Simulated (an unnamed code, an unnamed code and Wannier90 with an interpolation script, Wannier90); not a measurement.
# From a coarse GW mesh to bands everywhere: PbF2 (Aea2), part 3 of 3

Aim: the G0W0 bands of PbF2 (Aea2) along the symmetry lines, with the gap off the mesh.

unnamed code; LDA, Wannier functions and G0W0, plane waves, PAW. Known limits of the many-body steps: not at the basis limit; no spin-orbit coupling.

So far. Step 2 (LDA bands): The gap is indirect, with the least direct gap 0.14 eV higher. Step 4 (Wannier functions by Wannier90 (F:2p Pb:6p) on 8×8×8): Near the gap the model misses directly solved bands by 0.6 meV r.m.s. and by 10 meV at most in the window tested. This tests the starting bands, not the corrections carried with them.

### 5. G0W0 at every point of the mesh: 4×4×4 mesh, 409 empty bands, screening to 140 eV

Now the one-shot GW correction: screening in the RPA, then the self-energy of the levels asked for.

This step: G0W0 on LDA, plane waves, PAW.

Input file input.yaml:

```yaml
crystal:
  lattice:
    - [6.024056, 0.0, 0.0]
    - [0.0, 3.00205, 3.011285]
    - [0.0, -3.00205, 3.011285]
  atoms:
    - { symbol: Pb, position: [0.5, 0.977479, 0.977479] }
    - { symbol: Pb, position: [0.0, 0.477479, 0.477479] }
    - { symbol: F, position: [0.764773, 0.973608, 0.458666] }
    - { symbol: F, position: [0.235227, 0.458666, 0.973608] }
    - { symbol: F, position: [0.735227, 0.473608, 0.958666] }
    - { symbol: F, position: [0.264773, 0.958666, 0.473608] }
kpoints:
  mp_grid: { grid: [4, 4, 4] }
hamiltonian:
  xc: lda
scf:
  occupations: { method: fixed }
gw:
  n_empty_bands: 409
  ecut_chi: 140.0
  qp_bands: [v12, c5]
  screening: { model: contour_deformation }
```

Started as:

```sh
$ dft run input.yaml --threads 8 --pin off --max-ram 18432MiB --backend cpu --events-out ev --progress --plain --runs-dir out
```

Numbers of over 12 decimals in the logs are rounded to 6 here.

What it wrote:

```text
[...]
Crystal: 6 atoms, lattice volume = 108.915 Å³
Basis set: ecut = 420 eV, 2145 PW (Γ)
Bands: 34, of which v1, the nominal top of the filled ones, is band 28 counted from 1 (27 counted from 0)
Symmetry: 4 space group operations
[...]
k-points: 21 of 64 (time reversal used)
[...]
SCF iter   1: F=—  HF=-26382.339722 eV  |F-HF|=—  |Δ(HF+E_count)|=         —  Δρ=1.93e-2  dr2=3.16e-1  ethr=1.77e-3  ⟨swp⟩=5.0  Hψ=2444  notcnv=0  defer=75
[...]
SCF iter   7: F=-26382.258306 eV  HF=-26382.258306 eV  |F-HF|=1.60e-8  |Δ(HF+E_count)|=   5.75e-7  Δρ=3.09e-6  dr2=8.36e-9  ethr=1.79e-10  ⟨swp⟩=7.8  Hψ=2434  notcnv=0
SCF 1 converged in 7 iterations: F = -26382.258306 eV  dr2 = 8.36e-9
[...]
G₀W₀ screening: q 1/21
[... further progress lines ...]
[...]
SCF converged after 7 iterations
Free energy (F): -26382.258306 eV
[...]
Internal energy: -26382.258306 eV  (E = F + TS)
E sigma→0 (E₀):  -26382.258306 eV
Fermi energy:    3.906561 eV
[...]
--- Band table (eV; the first three rows and the last of 21) ---
  k-point 0: bands = [... 24 lower, 2.5225, 2.5534, 2.6112, 3.7321, 8.1449, 10.4149, 10.4791, 10.4798, ... 2 higher]
  k-point 1: bands = [... 24 lower, 2.4091, 2.5446, 2.8762, 3.8532, 8.9582, 9.5090, 10.2969, 10.6978, ... 2 higher]
  k-point 2: bands = [... 24 lower, 2.4738, 2.4738, 3.6897, 3.6897, 9.1724, 9.1724, 10.3918, 10.3918, ... 2 higher]
  k-point 20: bands = [... 24 lower, 2.6130, 2.6130, 3.9066, 3.9066, 9.7198, 9.7198, 9.7274, 9.7274, ... 2 higher]
--- G₀W₀: contour deformation, 6 samples at zero and on the imaginary axis and 2 off it, 64 q-points, 409 empty bands' worth ---
  eigenvalues of the whole cell's RPA ε∞ on this k-mesh (on a slab, of 1 + 4πα/V) = 3.2429, 3.2528, 3.2530; static W/v taken at q = 0 is 0.307603
  bands read: the sum over 437 bands ends inside a degenerate multiplet in 7 slots, whose members it reads at an even weight; the widest, k=2: bands 437 to 438 (counted from 1) at 1/2 each
    ik  band        ε_KS         Σx   Σc(E_QP)       V_xc       Z   E_QP_lin       E_QP  E_QP is
     0    17      0.6399   -27.2413     6.1343   -19.9821  0.6961    -0.5252    -0.4850  root
     0    18      0.6447   -27.2426     6.1371   -19.9783  0.6962    -0.5229    -0.4825  root
     0    19      1.6554   -30.0167     6.2947   -22.5647  0.7093     0.4651     0.4981  root
     0    20      1.6628   -30.0507     6.3034   -22.5879  0.7093     0.4704     0.5034  root
     0    21      1.6844   -30.0716     6.3134   -22.5948  0.7094     0.4879     0.5210  root
     0    22      2.1342   -30.3281     6.2889   -22.9461  0.7115     1.0139     1.0411  root
     0    23      2.1596   -30.3827     6.3021   -22.9849  0.7116     1.0366     1.0639  root
     0    24      2.1809   -30.3846     6.3246   -22.9574  0.7115     1.0509     1.0784  root
     0    25      2.5225   -31.2240     6.3069   -23.8436  0.7156     1.4249     1.4490  root
     0    26      2.5534   -31.2437     6.3326   -23.8156  0.7160     1.4327     1.4579  root
     0    27      2.6112   -31.2453     6.3812   -23.7658  0.7155     1.4874     1.5128  root
     0    28      3.7321   -26.7081     3.5612   -22.1858  0.7654     2.7576     2.7710  root
     0    29      8.1449    -8.2913    -3.4770   -12.9252  0.8372     9.3147     9.3018  root
     0    30     10.4149    -7.9513    -3.9529   -13.2369  0.8227    11.7719    11.7476  root
[...]
20    29      9.7198   -10.4508    -3.4490   -15.2019  0.8163    11.0425    11.0219  root
    20    30      9.7198   -10.4508    -3.4490   -15.2019  0.8163    11.0425    11.0219  root
    20    31      9.7274   -10.4713    -3.4490   -15.2240  0.8161    11.0517    11.0310  root
    20    32      9.7274   -10.4713    -3.4490   -15.2240  0.8161    11.0517    11.0310  root
    20    33     11.0936   -11.2402    -3.5109   -16.1097  0.7965    12.4821    12.4522  root
```

Elapsed: 11 min, on 8 threads of Arm Neoverse V2, shared host; peak memory 4.5 GiB.

Numbers from this step:

* bands summed: 437
* RPA ε∞ on this mesh (eigenvalues): 3.243, 3.253, 3.253
* plane waves in the screening matrix: 387
* q-points in the mesh: 64
* G0W0 gap on the mesh: 6.327 eV
* k of the valence top: -0.5, -0.5, -0.5
* k of the conduction bottom: 0, 0, 0
* starting gap on the mesh: 4.238 eV
* Z at the valence top: 0.7627
* Z at the conduction bottom: 0.8372
* least direct G0W0 gap on the computed points: 6.484 eV

The gap on the mesh goes from 4.24 eV to 6.33 eV, a correction of +2.09 eV. Between the two edge states, bare exchange in place of the xc potential would open the gap by 9.27 eV, and correlation takes back 7.18 eV.

### 6. Interpolating the corrections

A script adds the corrections, carried to the Wannier functions and back, to the LDA levels, along the path and on a 9×13×13 mesh.

| Property | Result |
| --- | --- |
| G0W0 gap over the zone | 6.327 eV |
| valence top at | A_0 |
| conduction bottom at | Γ |
| starting gap over the zone | 4.238 eV |
| least direct G0W0 gap | 6.467 eV |
| G0W0 gap on the mesh | 6.327 eV |
| valence width, start | 3.439 eV |
| valence width, G0W0 | 3.644 eV |
| gap by a rigid shift | 6.327 eV |

Levels solved directly plus the interpolated quasiparticle correction. Limits: finite bands, cutoff and mesh; no spin-orbit coupling. The quasiparticle bands at the labelled points (eV, zero at the valence-band top of each set):

```csv
point,band 25,band 26,band 27,band 28,band 29,band 30
Γ,-1.53,-1.52,-1.46,-0.20,6.33,8.77
halfway,-1.57,-1.45,-0.96,-0.03,6.95,8.02
Y,-1.50,-1.50,-0.17,-0.15,6.33,6.34
halfway,-1.50,-1.50,-0.17,-0.15,6.33,6.34
C0,-1.50,-1.50,-0.17,-0.15,6.33,6.34
jump to Σ0,-1.50,-1.50,-0.17,-0.15,6.33,6.34
halfway,-1.57,-1.46,-0.97,-0.01,6.93,8.02
Γ,-1.53,-1.52,-1.46,-0.20,6.33,8.77
halfway,-1.62,-1.56,-1.52,-0.43,6.41,7.94
Z,-1.63,-1.63,-0.98,-0.98,6.91,6.91
halfway,-1.60,-1.60,-0.24,-0.24,7.38,7.38
A0,-1.45,-1.45,0.00,0.00,8.05,8.05
jump to E0,-1.45,-1.45,0.00,0.00,8.05,8.05
halfway,-1.45,-1.45,0.00,0.00,8.05,8.05
T,-1.45,-1.45,0.00,0.00,8.05,8.05
halfway,-1.47,-1.47,-0.08,-0.07,6.85,6.85
Y,-1.50,-1.50,-0.17,-0.15,6.33,6.34
jump to Γ,-1.53,-1.52,-1.46,-0.20,6.33,8.77
halfway,-1.67,-1.52,-1.14,-0.06,7.20,7.73
S,-1.59,-1.59,-0.24,-0.24,7.38,7.38
halfway,-1.83,-1.83,-0.13,-0.13,7.11,7.11
R,-2.11,-2.11,-0.03,-0.03,6.92,6.92
halfway,-1.90,-1.80,-0.45,-0.36,7.00,7.14
Z,-1.63,-1.63,-0.98,-0.98,6.91,6.91
halfway,-1.58,-1.58,-0.24,-0.24,7.40,7.40
T,-1.45,-1.45,0.00,0.00,8.05,8.05
```

The same for LDA:

```csv
point,band 25,band 26,band 27,band 28,band 29,band 30
Γ,-1.38,-1.35,-1.30,-0.17,4.24,6.51
Y,-1.34,-1.33,-0.14,-0.13,4.24,4.25
C0,-1.34,-1.33,-0.14,-0.13,4.24,4.25
Σ0,-1.34,-1.33,-0.14,-0.13,4.24,4.25
Γ,-1.38,-1.35,-1.30,-0.17,4.24,6.51
Z,-1.45,-1.45,-0.89,-0.89,4.86,4.86
A0,-1.29,-1.29,0.00,0.00,5.81,5.81
E0,-1.29,-1.29,0.00,0.00,5.81,5.81
T,-1.29,-1.29,0.00,0.00,5.81,5.81
Y,-1.34,-1.33,-0.14,-0.13,4.24,4.25
Γ,-1.38,-1.35,-1.30,-0.17,4.24,6.51
S,-1.43,-1.43,-0.22,-0.22,5.27,5.27
R,-1.90,-1.90,-0.02,-0.02,4.83,4.83
Z,-1.45,-1.45,-0.89,-0.89,4.86,4.86
```

Minima of the lowest conduction band, from levels solved directly at the displaced points, plus the interpolated correction; masses are left empty at degenerate points, on flat bands and where the interpolated correction rules the curvature; G0W0 masses are rough. Conduction valleys, by row:

```csv
point,k (reciprocal lattice),valleys in the zone,G0W0 level above the valence top (eV),LDA level above the valence top (eV),G0W0 principal masses (m_e),LDA principal masses (m_e)
Γ,0.000 0.000 0.000,1,6.327,4.238,-,0.515 0.515 2.990
Y,0.000 -0.500 -0.500,1,6.333,4.245,-,-
-,-0.500 0.450 0.000,4,6.907,4.821,1.019 1.581 1.829,1.111 1.578 1.795
```

Second differences of levels solved directly at the displaced points, plus the interpolated correction, at the quasiparticle band edges; no spin-orbit coupling; left empty where the band is flat or the interpolated correction rules the curvature. Effective masses, by row:

```csv
carrier,point,Cartesian direction,band,LDA mass (m_e),G0W0 mass (m_e)
hole,A_0,100,27,1.71,1.626
hole,A_0,010,28,6.494,5.66
hole,A_0,010,27,6.494,5.66
hole,A_0,110,27,2.606,2.438
hole,A_0,111,27,2.798,2.692
electron,Γ,010,29,0.515,0.512
electron,Γ,001,29,0.515,0.486
electron,Γ,110,29,0.878,0.957
electron,Γ,111,29,0.711,0.724
```

The density of states has structure finer than the step of the table below, so its rows give means over 0.5 eV, whole bins alone (the curve runs from -5 to 9.1 eV). Peaks (eV: height): G0W0 -2.70: 9.58, -1.70: 15.5, -0.10: 7.97, 7.10: 5.32; LDA -2.50: 9.69, -1.50: 16.6, -0.10: 8.32, 5.00: 5.63, 7.40: 9.77.

Wannier model on a dense mesh, Gaussian width 0.15 eV. Limits: finite bands, cutoff and mesh; no spin-orbit coupling. Density of states against energy, zero at the valence-band top of each set; means over each step; values in states/eV/cell:

```csv
energy (eV),G0W0,LDA
-4.5,0,0
-4.0,0.0681,6.6e-4
-3.5,4.49,1.79
-3.0,8.57,7.71
-2.5,7.77,8.87
-2.0,10.4,8.17
-1.5,8.99,12.9
-1.0,0.838,1.47
-0.5,2.45,2.40
0.0,4.43,4.64
0.5,0.0223,0.0251
1.0,0,0
1.5,0,0
2.0,0,0
2.5,0,0
3.0,0,0
3.5,0,0
4.0,0,0.0506
4.5,0,1.07
5.0,0,4.45
5.5,0,2.17
6.0,0.0182,1.16
6.5,0.778,2.92
7.0,3.78,6.21
7.5,2.78,5.89
8.0,0.847,0.0676
8.5,1.54,0
```

Corrections by starting level (eV, on the run's own energy scale, so only their differences matter):

```csv
start,correction
-3.44,−1.14
-3.03,−1.13
-2.85,−1.13
-2.46,−1.11
-2.38,−1.12
-1.85,−1.13
-1.75,−1.10
-1.51,−1.10
-1.39,−1.09
-0.88,−1.02
-0.12,−0.95
0.00,−0.93
4.35,+1.13
4.83,+1.16
5.57,+1.24
6.57,+1.34
7.04,+1.42
7.57,+1.49
```

### 7. LDA+SOC bands, for comparison

The many-body steps leave out spin-orbit coupling, so its effect is taken from a two-component run, with twice the bands.

This step: DFT, LDA with spin-orbit coupling, plane waves, PAW.

input.yaml, the sections that differ from step 5:

```yaml
kpoints:
  mp_grid: { grid: [4, 4, 4] }
  band_path:
    path:
      - [[0.0, 0.0, 0.0], [0.0, 0.5, 0.5], [0.0, 0.50153105, 0.49846895]]
      - [[0.0, 0.49846895, -0.49846895], [0.0, 0.0, 0.0], [0.5, 0.0, 0.0], [0.5, 0.49846895, -0.49846895]]
      - [[0.5, 0.50153105, 0.49846895], [0.5, 0.5, 0.5], [0.0, 0.5, 0.5]]
      - [[0.0, 0.0, 0.0], [0.0, 0.5, 0.0], [0.5, 0.5, 0.0], [0.5, 0.0, 0.0], [0.5, 0.5, 0.5]]
    npoints: 10
scf:
  occupations: { method: fermi_dirac, width: 0.02 }
  n_extra_bands: 12
magnetization:
  noncollinear: true
  spin_orbit: true
output:
  eigenvalues: true
# crystal, hamiltonian: as in step 5
# gw: removed
```

What it wrote:

```text
[...]
non-collinear run that drives no moment, with spin-orbit: no starting moment large enough to seed its density (crystal.atoms[].spin), no starting occupations that ask for one, no magnetisation constraint and no magnetic field, so the semilocal B_xc is pinned to zero
Crystal: 6 atoms, lattice volume = 108.915 Å³
Basis set: ecut = 420 eV, 2145 PW (Γ)
Bands: 68, of which v1, the nominal top of the filled ones, is band 56 counted from 1 (55 counted from 0)
Symmetry: 4 space group operations + 4 with time reversal
[...]
k-points: 21 of 64 (time reversal used)
Projection manifold: j_resolved (fully-relativistic pseudo-atomic orbitals)
[...]
SCF iter   1: F=—  HF=-26457.257790 eV  |F-HF|=—  |Δ(HF+E_count)|=         —  Δρ=9.02e-2  dr2=7.04e0  dr2_m=0.00e0 (ungated)  ethr=3.10e-3  |M|=0.00e0 ∫|m|=0.00e0 μB  |m|>n=0.0e0 m-floor=0.0e0 τ_xc=0.0e0  β_m=0.30  ⟨swp⟩=6.2  Hψ=6153  notcnv=0
[...]
spin=Noncollinear: Resta preconditioning applied to the charge; magnetization (m_x, m_y, m_z) channels mix plain (no charge-response kernel on spin).
SCF iter   2: F=—  HF=-26455.589677 eV  |F-HF|=—  |Δ(HF+E_count)|=    1.67e0  Δρ=2.99e-2  dr2=1.14e0  dr2_m=0.00e0 (ungated)  ethr=3.10e-3  |M|=0.00e0 ∫|m|=0.00e0 μB  |m|>n=0.0e0 m-floor=0.0e0 τ_xc=0.0e0  β_m=0.37  ⟨swp⟩=3.1  Hψ=3622  notcnv=0  defer=168
[...]
SCF iter   8: F=-26455.277699 eV  HF=-26455.277699 eV  |F-HF|=2.47e-8  |Δ(HF+E_count)|=   3.27e-6  Δρ=5.39e-6  dr2=3.72e-8  dr2_m=0.00e0 (ungated)  ethr=1.79e-10  |M|=0.00e0 ∫|m|=0.00e0 μB  |m|>n=0.0e0 m-floor=0.0e0 τ_xc=0.0e0  ⟨swp⟩=9.2  Hψ=6917  notcnv=0
SCF 1 converged in 8 iterations: F = -26455.277699 eV  dr2 = 3.72e-8
[...]
SCF converged after 8 iterations
Magnetization: |M| = 0.0000 μB,  M = (+0.0000, +0.0000, +0.0000) μB
Absolute magnetization: 0.0000 μB (∫|m|)
  site 0: m = (+0.0000, +0.0000, +0.0000) μB, |m| = 0.0000 μB  (R = 1.05 Å)
  site 1: m = (+0.0000, +0.0000, +0.0000) μB, |m| = 0.0000 μB  (R = 1.05 Å)
  site 2: m = (+0.0000, +0.0000, +0.0000) μB, |m| = 0.0000 μB  (R = 1.05 Å)
  site 3: m = (+0.0000, +0.0000, +0.0000) μB, |m| = 0.0000 μB  (R = 1.05 Å)
  site 4: m = (+0.0000, +0.0000, +0.0000) μB, |m| = 0.0000 μB  (R = 1.05 Å)
  site 5: m = (+0.0000, +0.0000, +0.0000) μB, |m| = 0.0000 μB  (R = 1.05 Å)
Free energy (F): -26455.277699 eV
[...]
Internal energy: -26455.277699 eV  (E = F + TS)
E sigma→0 (E₀):  -26455.277699 eV
Fermi energy:    5.834764 eV
[...]
--- Band table (eV; the first three rows and the last of 21) ---
  k-point 0: bands = [... 52 lower, 2.5682, 2.5682, 3.7222, 3.7222, 7.7588, 7.7588, 8.7322, 8.7322, ... 8 higher]
  k-point 1: bands = [... 52 lower, 2.8387, 2.8421, 3.8392, 3.8395, 8.3562, 8.3885, 8.6218, 8.6951, ... 8 higher]
  k-point 2: bands = [... 52 lower, 3.6658, 3.6658, 3.6692, 3.6692, 8.5276, 8.5276, 8.6180, 8.6180, ... 8 higher]
  k-point 20: bands = [... 52 lower, 3.8923, 3.8923, 3.8930, 3.8930, 8.6441, 8.6441, 8.7222, 8.7222, ... 8 higher]
```

The job ended after 20 s (8 threads; peak memory 1.5 GiB).

Numbers from this step:

```
filled bands         : 56
gap                  : 3.859 eV
valence top at       : A_0
conduction bottom at : C_0
least direct gap     : 3.980 eV
```

The gap stands −0.38 eV against LDA, and the conduction bottom moves to (0.000, 0.502, 0.498).

### 8. Outcome

```yaml
lda_gap: 4.24 eV
g0w0_gap_over_the_zone: 6.33 eV, indirect
least_direct_g0w0_gap_in_the_model: 6.47 eV
with_the_spin_orbit_change: 5.95 eV
gw_settings: 4×4×4 mesh, 409 empty bands, screening to 140 eV
known_limits: not at the basis limit; no spin-orbit coupling
```

The Wannier model follows the LDA bands to under 1 meV r.m.s. near the gap. The G0W0 gap over the zone is 6.33 eV, indirect, from A0 to Γ; on the mesh alone it is 6.33 eV, nearly the same. The valence width in the model goes from 3.44 eV to 3.64 eV. At the band edge the lightest electron mass is 0.52 m_e at the start and 0.49 m_e in G0W0; the G0W0 masses rest on corrections from the 4×4×4 mesh alone and are rough. With a spin-orbit change this large the edge states differ, so these masses aren't the crystal's. LDA+SOC gives a gap of 3.86 eV on the same path, a spin-orbit change of −0.38 eV that would bring the G0W0 gap to 5.95 eV. Bands and cutoff are finite, so the gap is not at the basis limit. The miss can reach some tenths of an eV and take either sign; the mesh is an error of its own. Above the frozen window of the model the interpolated levels need not meet the computed ones, even at points of the mesh. Where an edge is built on 6p states of lead, bismuth or thallium, scalar-relativistic gaps usually stand too wide, by a few tenths to over one eV.

[Paths, hosts, dates, memory and timing lines, banners, echoed tables and standing remarks are left out of the program output.]

[Logs are printed without paths, hosts, clocks, repeated set-up lines and the standing remarks that a program may print on its own settings, such as how far it seeks lower states.]

[Runs of the session that timed out or met a known fault of the program may be left out.]

[Hosts, paths, dates, database ids (printed as entryN), source tags and the programs' standing remarks are cut or masked in the printed files.]
